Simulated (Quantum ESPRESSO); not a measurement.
# CsBr (Pm-3m): from the cell to the phonon bands, part 2 of 5

How does CsBr (Pm-3m) vibrate, and is this structure a minimum?

Quantum ESPRESSO 7.5; DFT PBE, scalar-relativistic, plane waves, PseudoDojo norm-conserving pseudopotentials.

So far. Step 2 (A first look): A gap of 4.5 eV opens on this mesh, so the crystal is taken as an insulator; the start stands at 1.0 GPa. Step 4 (Self-consistent run for the response): The cell stands at 0.001 GPa, close enough for phonons.

The database entry behind the starting cell differs from later determinations by our own check (0.1 to 0.3 % short, probably kX units), so it need not match the best structure at ambient conditions.

## Step 5: Linear response on the mesh

Linear response treats each wavevector in the unit cell, with no supercell; the 4×4×4 mesh fixes the range of the force constants to be had.

The input, ph.in:

```
phonons
&INPUTPH
  prefix = 'x'
  outdir = './tmp'
  fildyn = 'x.dyn'
  tr2_ph = 1.0d-18
  epsil  = .true.
  ldisp  = .true.
  nq1    = 4
  nq2    = 4
  nq3    = 4
/
```

The run is started by

```sh
$ OMP_NUM_THREADS=1 mpirun -n 4 ph.x -nk 4 -in ph.in > ph.out
```

Numbers of over 12 decimals in the logs are rounded to 6 here.

The program printed:

```text
[banners, grids, parts of the stress and lines that vanish by symmetry left out]
[banner, memory and clock lines left out]
Program PHONON v.7.5

[...]
Exchange-correlation= PBE
                           (   1   4   3   4   0   0   0)
[...]
(  10 q-points):
[...]
kinetic-energy cut-off    =      55.0000  Ry
     charge density cut-off    =     220.0000  Ry
     convergence threshold     =      1.0E-18
[...]
Exchange-correlation= PBE
                           (   1   4   3   4   0   0   0)
[...]
q = (   0.0000000   0.0000000   0.0000000 )
     49 Sym.Ops. (with q -> -q+G )
     G cutoff =  383.0053  (  31439 G-vectors)     FFT grid: ( 40, 40, 40)
     number of k points=    35
[...]
Mode symmetry, O_h (m-3m)  point group:
[...]
Dielectric constant
[...]
End of electric fields calculation
          Dielectric constant in cartesian axis
          (       2.936626151       0.000000000       0.000000000 )
          (      -0.000000000       2.936626151       0.000000000 )
          (       0.000000000       0.000000000       2.936626151 )
          Effective charges (d Force / dE) in cartesian axis without acoustic sum rule applied (asr)
           atom    1  Cs    Mean Z*:        1.31773
      Ex  (        1.31773        0.00000       -0.00000 )
      Ey  (        0.00000        1.31773        0.00000 )
      Ez  (        0.00000        0.00000        1.31773 )
           atom    2  Br    Mean Z*:       -1.31920
      Ex  (       -1.31920        0.00000        0.00000 )
      Ey  (        0.00000       -1.31920        0.00000 )
      Ez  (        0.00000        0.00000       -1.31920 )
          Effective charges Sum: Mean:       -0.00147
[...]
Effective charges (d Force / dE) in cartesian axis with asr applied:
           atom    1  Cs    Mean Z*:        1.31846
[...]
atom    2  Br    Mean Z*:       -1.31846
[...]
Representation #   1 modes #   1   2   3
[...]
End of self-consistent calculation
     Convergence has been achieved
     Representation #   2 modes #   4   5   6
[...]
End of self-consistent calculation
     Convergence has been achieved
[...]
Dielectric constant in cartesian axis
          (       2.936626151       0.000000000       0.000000000 )
          (      -0.000000000       2.936626151       0.000000000 )
          (       0.000000000       0.000000000       2.936626151 )
          Effective charges (d Force / dE) in cartesian axis without acoustic sum rule applied (asr)
           atom    1  Cs    Mean Z*:        1.31773
      Ex  (        1.31773        0.00000       -0.00000 )
      Ey  (        0.00000        1.31773        0.00000 )
      Ez  (        0.00000        0.00000        1.31773 )
           atom    2  Br    Mean Z*:       -1.31920
      Ex  (       -1.31920        0.00000        0.00000 )
      Ey  (        0.00000       -1.31920        0.00000 )
      Ez  (        0.00000        0.00000       -1.31920 )
          Effective charges Sum: Mean:       -0.00147
[...]
Effective charges (d Force / dE) in cartesian axis with asr applied:
           atom    1  Cs    Mean Z*:        1.31846
[...]
atom    2  Br    Mean Z*:       -1.31846
[...]
Effective charges (d P / du) in cartesian axis
[...]
q = (    0.000000000   0.000000000   0.000000000 )
[...]
freq (    1) =      -0.084657 [THz] =      -2.823845 [cm-1]
     freq (    2) =      -0.084657 [THz] =      -2.823845 [cm-1]
     freq (    3) =      -0.084657 [THz] =      -2.823845 [cm-1]
     freq (    4) =       1.651284 [THz] =      55.080893 [cm-1]
     freq (    5) =       1.651284 [THz] =      55.080893 [cm-1]
     freq (    6) =       1.651284 [THz] =      55.080893 [cm-1]
[...]
Mode symmetry, O_h (m-3m)  point group:
     freq (   1-   3) =         -2.8  [cm-1]   --> T_1u G_15  G_4- I
     freq (   4-   6) =         55.1  [cm-1]   --> T_1u G_15  G_4- I
[...]
Mode symmetry, C_4v (4mm)  point group:
[...]
Representation #   1 mode #   1
[...]
End of self-consistent calculation
     Convergence has been achieved
     Representation #   2 mode #   2
[...]
End of self-consistent calculation
     Convergence has been achieved
     Representation #   3 modes #   3   4
[...]
Convergence has been achieved
     Representation #   4 modes #   5   6
[...]
Convergence has been achieved
[...]
q = (    0.000000000   0.000000000   0.250000000 )
[...]
freq (    1) =       0.566342 [THz] =      18.891151 [cm-1]
     freq (    2) =       0.566342 [THz] =      18.891151 [cm-1]
     freq (    3) =       1.345159 [THz] =      44.869689 [cm-1]
     freq (    4) =       1.541985 [THz] =      51.435091 [cm-1]
     freq (    5) =       1.541985 [THz] =      51.435091 [cm-1]
     freq (    6) =       2.862059 [THz] =      95.468008 [cm-1]
[...]
Mode symmetry, C_4v (4mm)  point group:
     freq (   1-   2) =         18.9  [cm-1]   --> E    G_5 D_5
     freq (   3-   3) =         44.9  [cm-1]   --> A_1  G_1 D_1
     freq (   4-   5) =         51.4  [cm-1]   --> E    G_5 D_5
     freq (   6-   6) =         95.5  [cm-1]   --> A_1  G_1 D_1
[...]
Mode symmetry, D_4h(4/mmm) point group:
[...]
Representation #   1 mode #   1
[...]
Convergence has been achieved
     Representation #   2 modes #   2   3
[...]
Convergence has been achieved
     Representation #   3 mode #   4
[...]
Convergence has been achieved
     Representation #   4 modes #   5   6
[...]
Convergence has been achieved
[...]
q = (    0.000000000   0.000000000  -0.500000000 )
[...]
freq (    1) =       0.900777 [THz] =      30.046693 [cm-1]
     freq (    2) =       0.900777 [THz] =      30.046693 [cm-1]
[...]
Mode symmetry, D_4h(4/mmm) point group:
     freq (   1-   2) =         30.0  [cm-1]   --> E_u  X_5' M_5'
     freq (   3-   4) =         45.5  [cm-1]   --> E_g  X_5  M_5
     freq (   5-   5) =         70.9  [cm-1]   --> A_2u X_4' M_4'
     freq (   6-   6) =         85.0  [cm-1]   --> A_1g X_1  M_1
[...]
Mode symmetry, C_2v (mm2)  point group:
[...]
Convergence has been achieved
[...]
Convergence has been achieved
[...]
Convergence has been achieved
[...]
Convergence has been achieved
[...]
q = (    0.000000000   0.250000000   0.250000000 )
[...]
Mode symmetry, C_2v (mm2)  point group:
     freq (   1-   1) =         22.8  [cm-1]   --> B_1  D_3  S_3
     freq (   2-   2) =         37.0  [cm-1]   --> B_2  D_4  S_4
     freq (   3-   3) =         47.9  [cm-1]   --> B_1  D_3  S_3
     freq (   4-   4) =         49.7  [cm-1]   --> A_1  D_1  S_1
     freq (   5-   5) =         62.6  [cm-1]   --> B_2  D_4  S_4
     freq (   6-   6) =         82.0  [cm-1]   --> A_1  D_1  S_1
[...]
Mode symmetry, C_2v (mm2)  point group:
[...]
q = (    0.000000000   0.250000000  -0.500000000 )
[...]
Mode symmetry, C_2v (mm2)  point group:
     freq (   1-   1) =         28.1  [cm-1]   --> B_1  D_3  S_3
     freq (   2-   2) =         42.7  [cm-1]   --> A_2  D_2  S_2
     freq (   3-   3) =         43.3  [cm-1]   --> A_1  D_1  S_1
     freq (   4-   4) =         56.8  [cm-1]   --> B_2  D_4  S_4
     freq (   5-   5) =         63.3  [cm-1]   --> B_2  D_4  S_4
     freq (   6-   6) =         76.7  [cm-1]   --> A_1  D_1  S_1
[...]
Mode symmetry, D_4h(4/mmm) point group:
[...]
q = (    0.000000000  -0.500000000  -0.500000000 )
[...]
Mode symmetry, D_4h(4/mmm) point group:
     freq (   1-   1) =         26.0  [cm-1]   --> A_2u X_4' M_4'
     freq (   2-   2) =         39.6  [cm-1]   --> B_1u X_2' M_2'
     freq (   3-   4) =         49.9  [cm-1]   --> E_u  X_5' M_5'
     freq (   5-   6) =         69.4  [cm-1]   --> E_u  X_5' M_5'
[...]
Mode symmetry, C_3v (3m)   point group:
[...]
q = (    0.250000000   0.250000000   0.250000000 )
[...]
Mode symmetry, C_3v (3m)   point group:
     freq (   1-   2) =         39.3  [cm-1]   --> E    L_3
     freq (   3-   3) =         49.0  [cm-1]   --> A_1  L_1
     freq (   4-   5) =         60.7  [cm-1]   --> E    L_3
     freq (   6-   6) =         72.7  [cm-1]   --> A_1  L_1
[...]
Mode symmetry, C_2v (mm2)  point group:
[...]
Convergence has been achieved
[...]
Convergence has been achieved
[...]
q = (    0.250000000   0.250000000  -0.500000000 )
[...]
Mode symmetry, C_2v (mm2)  point group:
     freq (   1-   1) =         41.9  [cm-1]   --> B_1  D_3  S_3
     freq (   2-   2) =         42.5  [cm-1]   --> A_1  D_1  S_1
     freq (   3-   3) =         54.4  [cm-1]   --> B_2  D_4  S_4
     freq (   4-   4) =         58.4  [cm-1]   --> A_2  D_2  S_2
     freq (   5-   5) =         59.6  [cm-1]   --> B_2  D_4  S_4
     freq (   6-   6) =         72.3  [cm-1]   --> A_1  D_1  S_1
[...]
Mode symmetry, C_4v (4mm)  point group:
[...]
Representation #   1 mode #   1
[...]
Convergence has been achieved
     Representation #   2 mode #   2
[...]
Convergence has been achieved
     Representation #   3 modes #   3   4
[...]
Convergence has been achieved
     Representation #   4 modes #   5   6
[...]
Convergence has been achieved
[...]
q = (    0.250000000  -0.500000000  -0.500000000 )
[...]
freq (    5) =       2.060366 [THz] =      68.726398 [cm-1]
     freq (    6) =       2.060366 [THz] =      68.726398 [cm-1]
[...]
Mode symmetry, C_4v (4mm)  point group:
     freq (   1-   1) =         41.1  [cm-1]   --> A_1  G_1 D_1
     freq (   2-   3) =         50.6  [cm-1]   --> E    G_5 D_5
     freq (   4-   4) =         57.4  [cm-1]   --> B_2  G_4 D_2'
     freq (   5-   6) =         68.7  [cm-1]   --> E    G_5 D_5
[...]
Mode symmetry, O_h (m-3m)  point group:
[...]
Representation #   1 modes #   1   2   3
[...]
End of self-consistent calculation
     Convergence has been achieved
     Representation #   2 modes #   4   5   6
[...]
End of self-consistent calculation
     Convergence has been achieved
[...]
q = (   -0.500000000  -0.500000000  -0.500000000 )
[...]
freq (    1) =       1.531857 [THz] =      51.097259 [cm-1]
     freq (    2) =       1.531857 [THz] =      51.097259 [cm-1]
     freq (    3) =       1.531857 [THz] =      51.097259 [cm-1]
     freq (    4) =       2.041702 [THz] =      68.103837 [cm-1]
     freq (    5) =       2.041702 [THz] =      68.103837 [cm-1]
     freq (    6) =       2.041702 [THz] =      68.103837 [cm-1]
[...]
Mode symmetry, O_h (m-3m)  point group:
     freq (   1-   3) =         51.1  [cm-1]   --> T_1u G_15  G_4-
     freq (   4-   6) =         68.1  [cm-1]   --> T_2g G_25' G_5+
```

It took 34 min on 4 MPI ranks of Arm Neoverse V2, shared host; 2.3 h of CPU time.

Read from the output:

```yaml
miss_of_the_charge_sum_rule: 0.001470 e
largest_acoustic_frequency_at_the_zone_centre_before_the_sum_rule: -2.82 cm⁻¹
highest_optical_zone_centre_mode_no_lo_to_term: 55.08 cm⁻¹
lowest_optical_zone_centre_mode: 55.08 cm⁻¹
mean_high_frequency_dielectric_constant: 2.937
largest_born_charge_in_size_third_of_the_trace: 1.319 e
lowest_mode_on_the_q_mesh_acoustic_ones_at_the_zone_centre_apart: 18.89 cm⁻¹
```

Frequencies (cm⁻¹) at each irreducible wavevector; negative means imaginary. Frequencies by wavevector:

| q (fractions) | star | mode 1 | mode 2 | mode 3 | mode 4 | mode 5 | mode 6 |
| --- | --- | --- | --- | --- | --- | --- | --- |
| 0 0 0 | 1 | -2.82 | -2.82 | -2.82 | 55.08 | 55.08 | 55.08 |
| 0 0 0.25 | 6 | 18.89 | 18.89 | 44.87 | 51.44 | 51.44 | 95.47 |
| 0 0 -0.5 | 3 | 30.05 | 30.05 | 45.55 | 45.55 | 70.9 | 84.97 |
| 0 0.25 0.25 | 12 | 22.79 | 36.95 | 47.85 | 49.74 | 62.64 | 82.04 |
| 0 0.25 -0.5 | 12 | 28.1 | 42.73 | 43.34 | 56.79 | 63.32 | 76.72 |
| 0 -0.5 -0.5 | 3 | 26.01 | 39.63 | 49.92 | 49.92 | 69.41 | 69.41 |
| 0.25 0.25 0.25 | 8 | 39.31 | 39.31 | 49.03 | 60.69 | 60.69 | 72.69 |
| 0.25 0.25 -0.5 | 12 | 41.92 | 42.51 | 54.39 | 58.4 | 59.59 | 72.26 |
| 0.25 -0.5 -0.5 | 6 | 41.13 | 50.56 | 50.56 | 57.36 | 68.73 | 68.73 |
| -0.5 -0.5 -0.5 | 1 | 51.1 | 51.1 | 51.1 | 68.1 | 68.1 | 68.1 |

Born charge (rows field, columns displacement), before the sum rule (e), principal values of the symmetric part by kind of site:

| atom | atoms with these values | low | middle | high | mean |
| --- | --- | --- | --- | --- | --- |
| Cs1 | 1 | 1.32 | 1.32 | 1.32 | 1.32 |
| Br2 | 1 | -1.32 | -1.32 | -1.32 | -1.32 |

In full for Br2:

```
-1.32  0.00  0.00
 0.00 -1.32  0.00
 0.00  0.00 -1.32
```

High-frequency dielectric tensor:

```
2.94 0.00 0.00
0.00 2.94 0.00
0.00 0.00 2.94
```

The acoustic modes at Γ come out as far as 2.8 cm⁻¹ from zero, where they should vanish, a small numerical error; the Born charges miss their sum rule by 0.0015 e, which is good.

## Step 6: Fourier transform to real space

The dynamical matrices of the mesh are Fourier-transformed to force constants in real space, after the long-range dipole part is taken out.

The input, q2r.in:

```
&INPUT
  fildyn = 'x.dyn'
  zasr   = 'simple'
  flfrc  = 'x.fc'
/
```

The run is started by

```sh
$ q2r.x < q2r.in > q2r.out
```

The program printed:

```text
[banners, grids, parts of the stress and lines that vanish by symmetry left out]
[banner, memory and clock lines left out]
Program Q2R v.7.5

  reading grid info from file x.dyn0

  reading force constants from file x.dyn1
 macroscopic fields = T
   2.93663  -0.00000   0.00000
   0.00000   2.93663   0.00000
[...]
na=            1
[...]
na=            2
[...]
0.00000  -1.31920   0.00000
   0.00000   0.00000  -1.31920
  alpha Ewald:    1.740933
  nqs=            1
 q=   0.00000000  0.00000000  0.00000000
  reading force constants from file x.dyn2
  alpha Ewald:    1.740933
  nqs=            6
 q=   0.00000000  0.00000000  0.25000000
[...]
reading force constants from file x.dyn9
  alpha Ewald:    1.740933
  nqs=            6
[...]
q=  -0.50000000 -0.25000000  0.50000000
  reading force constants from file x.dyn10
  alpha Ewald:    1.740933
  nqs=            1
 q=  -0.50000000 -0.50000000 -0.50000000

      q-space grid ok, #points =   64

      fft-check success (sum of imaginary terms < 10^-12)
```

It took 0.51 s on 1 thread.

## Step 7: Dispersion

From the force constants any wavevector is cheap; points of the mesh come back as solved, but for the sum rule and, in polar crystals, the LO-TO term at Γ; the rest is interpolation.

The input, matdyn.in:

```
&INPUT
  asr              = 'simple'
  flfrc            = 'x.fc'
  flfrq            = 'x.freq'
  flvec            = 'x.modes'
  q_in_band_form   = .true.
  q_in_cryst_coord = .true.
/
8
  0.0000000   0.0000000   0.0000000  12  ! GAMMA
  0.0000000   0.5000000   0.0000000  12  ! X
  0.5000000   0.5000000   0.0000000  12  ! M
  0.0000000   0.0000000   0.0000000  12  ! GAMMA
  0.5000000   0.5000000   0.5000000  12  ! R
  0.0000000   0.5000000   0.0000000   1  ! X
  0.5000000   0.5000000   0.5000000  12  ! R
  0.5000000   0.5000000   0.0000000   1  ! M
```

The run is started by

```sh
$ matdyn.x -in matdyn.in > matdyn.out
```

The program printed:

```text
[banner, memory and clock lines left out]
Program MATDYN v.7.5

 mass for atomic type   1 not given; uses mass from file x.fc
 mass for atomic type   2 not given; uses mass from file x.fc
```

The job ended after 0.52 s (1 thread).

This step gave:

```yaml
lowest_frequency_on_the_path: 0 cm⁻¹
```

Matdyn.x, sum rule simple. Phonon branches along the path, in cm⁻¹:

| point | branch 1 | branch 2 | branch 3 | branch 4 | branch 5 | branch 6 |
| --- | --- | --- | --- | --- | --- | --- |
| Γ | 0 | 0 | 0 | 55 | 55 | 100 |
| halfway | 19 | 19 | 45 | 52 | 52 | 96 |
| X | 30 | 30 | 46 | 46 | 71 | 85 |
| halfway | 28 | 43 | 44 | 57 | 63 | 77 |
| M | 26 | 40 | 50 | 50 | 69 | 69 |
| halfway | 23 | 37 | 48 | 50 | 63 | 82 |
| Γ | 0 | 0 | 0 | 55 | 55 | 100 |
| halfway | 39 | 39 | 49 | 61 | 61 | 73 |
| R | 51 | 51 | 51 | 68 | 68 | 68 |
| halfway | 42 | 43 | 54 | 58 | 60 | 72 |
| X | 30 | 30 | 46 | 46 | 71 | 85 |
| jump to R | 51 | 51 | 51 | 68 | 68 | 68 |
| halfway | 41 | 51 | 51 | 57 | 69 | 69 |
| M | 26 | 40 | 50 | 50 | 69 | 69 |

The phonon branches as a text plot (rows in cm⁻¹):

```
     98 |***                    *****
     94 |   **                **     *
     89 |     *
     85 |      ***           *        *                 **
     81 |         *                                    *
     77 |          *        *          *              *
     73 |       *   **     *            *           **   *
     69 |      * **   *****              *  ********   ** *******
     64 |          ***     **            ***     **   *    *
     60 |     *              **        **          ***      *
     56 |**        ***    **   ********             **       *
     52 |  ***        ****  ****         *********** **   *******
     48 |     ** ** *******             * **    ***    **  *  *
     44 |   *   *****     ****         * *         **    *  *  *
     40 |          * *****  *         * *            **      *  *
     35 |         *           *        *              *       *
     31 |  *   ****          *       *                 ***
     27 |     *    *********  **      *                        **
     23 |    *              *  *    **
     19 |   *                ** *
     15 | **                   **   *
     10 |                       ** *
      6 |**                      * *
      2 |*                        *
         Γ      X      M          Γ            R        X|R     M
```

All branches are real along the path.

## Step 8: Density of states

Sums over the zone need many more wavevectors than were solved, so the interpolation is sampled on a dense mesh.

The input, matdyn.in:

```
&INPUT
  asr    = 'simple'
  flfrc  = 'x.fc'
  dos    = .true.
  fldos  = 'x.dos'
  nk1    = 10
  nk2    = 10
  nk3    = 10
  deltaE = 0.3
/
```

The run is started by

```sh
$ matdyn.x -in matdyn.in > matdyn.out
```

The program printed:

```text
[banner, memory and clock lines left out]
Program MATDYN v.7.5

 mass for atomic type   1 not given; uses mass from file x.fc
 mass for atomic type   2 not given; uses mass from file x.fc
```

Run time: 1.2 s. Hardware: 1 thread.

This step gave:

* share of modes beyond 3i cm⁻¹ on the dense interpolated mesh: 0
* zero-point energy per atom: 9.71 meV
* heat capacity at 300 K: 24.80 J/(mol atoms K)
* vibrational entropy at 300 K: 60.95 J/(mol atoms K)

The phonon density of states has structure finer than the step of the table below, so its rows give means over 5 cm⁻¹, whole bins alone (the curve runs from 0 to 99.6 cm⁻¹). Peaks (cm⁻¹: height): total 29.4: 0.111, 49.8: 0.197, 52.2: 0.229, 55.8: 0.228, 63.6: 0.134, 68.4: 0.126; Br 48.0: 0.0861, 55.8: 0.127, 63.6: 0.0892, 68.4: 0.112; Cs 29.4: 0.100, 49.8: 0.124, 51.6: 0.146, 55.8: 0.102, 63.0: 0.0462.

Tetrahedra. Table of phonon density of states by wavenumber; means over each step; values in 1/cm⁻¹/cell:

| wavenumber (cm⁻¹) | total | Br | Cs |
| --- | --- | --- | --- |
| 5 | 5.6e-4 | 2.1e-4 | 3.5e-4 |
| 10 | 0.00286 | 0.00102 | 0.00184 |
| 15 | 0.00734 | 0.00247 | 0.00486 |
| 20 | 0.0183 | 0.00555 | 0.0127 |
| 25 | 0.0441 | 0.00944 | 0.0347 |
| 30 | 0.0957 | 0.0100 | 0.0856 |
| 35 | 0.0677 | 0.00777 | 0.0599 |
| 40 | 0.0769 | 0.0161 | 0.0608 |
| 45 | 0.124 | 0.0552 | 0.0687 |
| 50 | 0.176 | 0.0758 | 0.0999 |
| 55 | 0.180 | 0.0980 | 0.0822 |
| 60 | 0.0815 | 0.0524 | 0.0290 |
| 65 | 0.104 | 0.0734 | 0.0304 |
| 70 | 0.0873 | 0.0800 | 0.00724 |
| 75 | 0.0429 | 0.0401 | 0.00283 |
| 80 | 0.0335 | 0.0294 | 0.00414 |
| 85 | 0.0273 | 0.0221 | 0.00525 |
| 90 | 0.0163 | 0.0116 | 0.00475 |
| 95 | 0.00962 | 0.00632 | 0.00330 |

Harmonic thermodynamic functions per atom, summed over the density of states scaled to three modes an atom; melting is ignored. Thermodynamic functions:

| T (K) | F_vib (meV/atom) | S (J/mol-atom/K) | C_V (J/mol-atom/K) |
| --- | --- | --- | --- |
| 0 | 9.71 | 0 | 0 |
| 50 | 5.84 | 18.57 | 20.53 |
| 100 | -8.18 | 34.11 | 23.7 |
| 200 | -53.2 | 50.93 | 24.62 |
| 300 | -111.5 | 60.95 | 24.8 |
| 400 | -178.6 | 68.1 | 24.86 |
| 500 | -252.1 | 73.65 | 24.89 |
| 600 | -330.9 | 78.19 | 24.91 |
| 700 | -414 | 82.03 | 24.92 |
| 800 | -500.8 | 85.36 | 24.92 |
| 900 | -590.8 | 88.3 | 24.93 |
| 1000 | -683.7 | 90.92 | 24.93 |

At 300 K the heat capacity has reached 99 % of the Dulong-Petit value.

[end of part 2 of 5]

[Host names and launcher messages were left out of these logs when they were recorded.]

[Logs are printed without paths, hosts, clocks, repeated set-up lines and the standing remarks that a program may print on its own settings, such as how far it seeks lower states.]

[Hosts, paths, dates, database ids (printed as entryN), source tags and the programs' standing remarks are cut or masked in the printed files.]
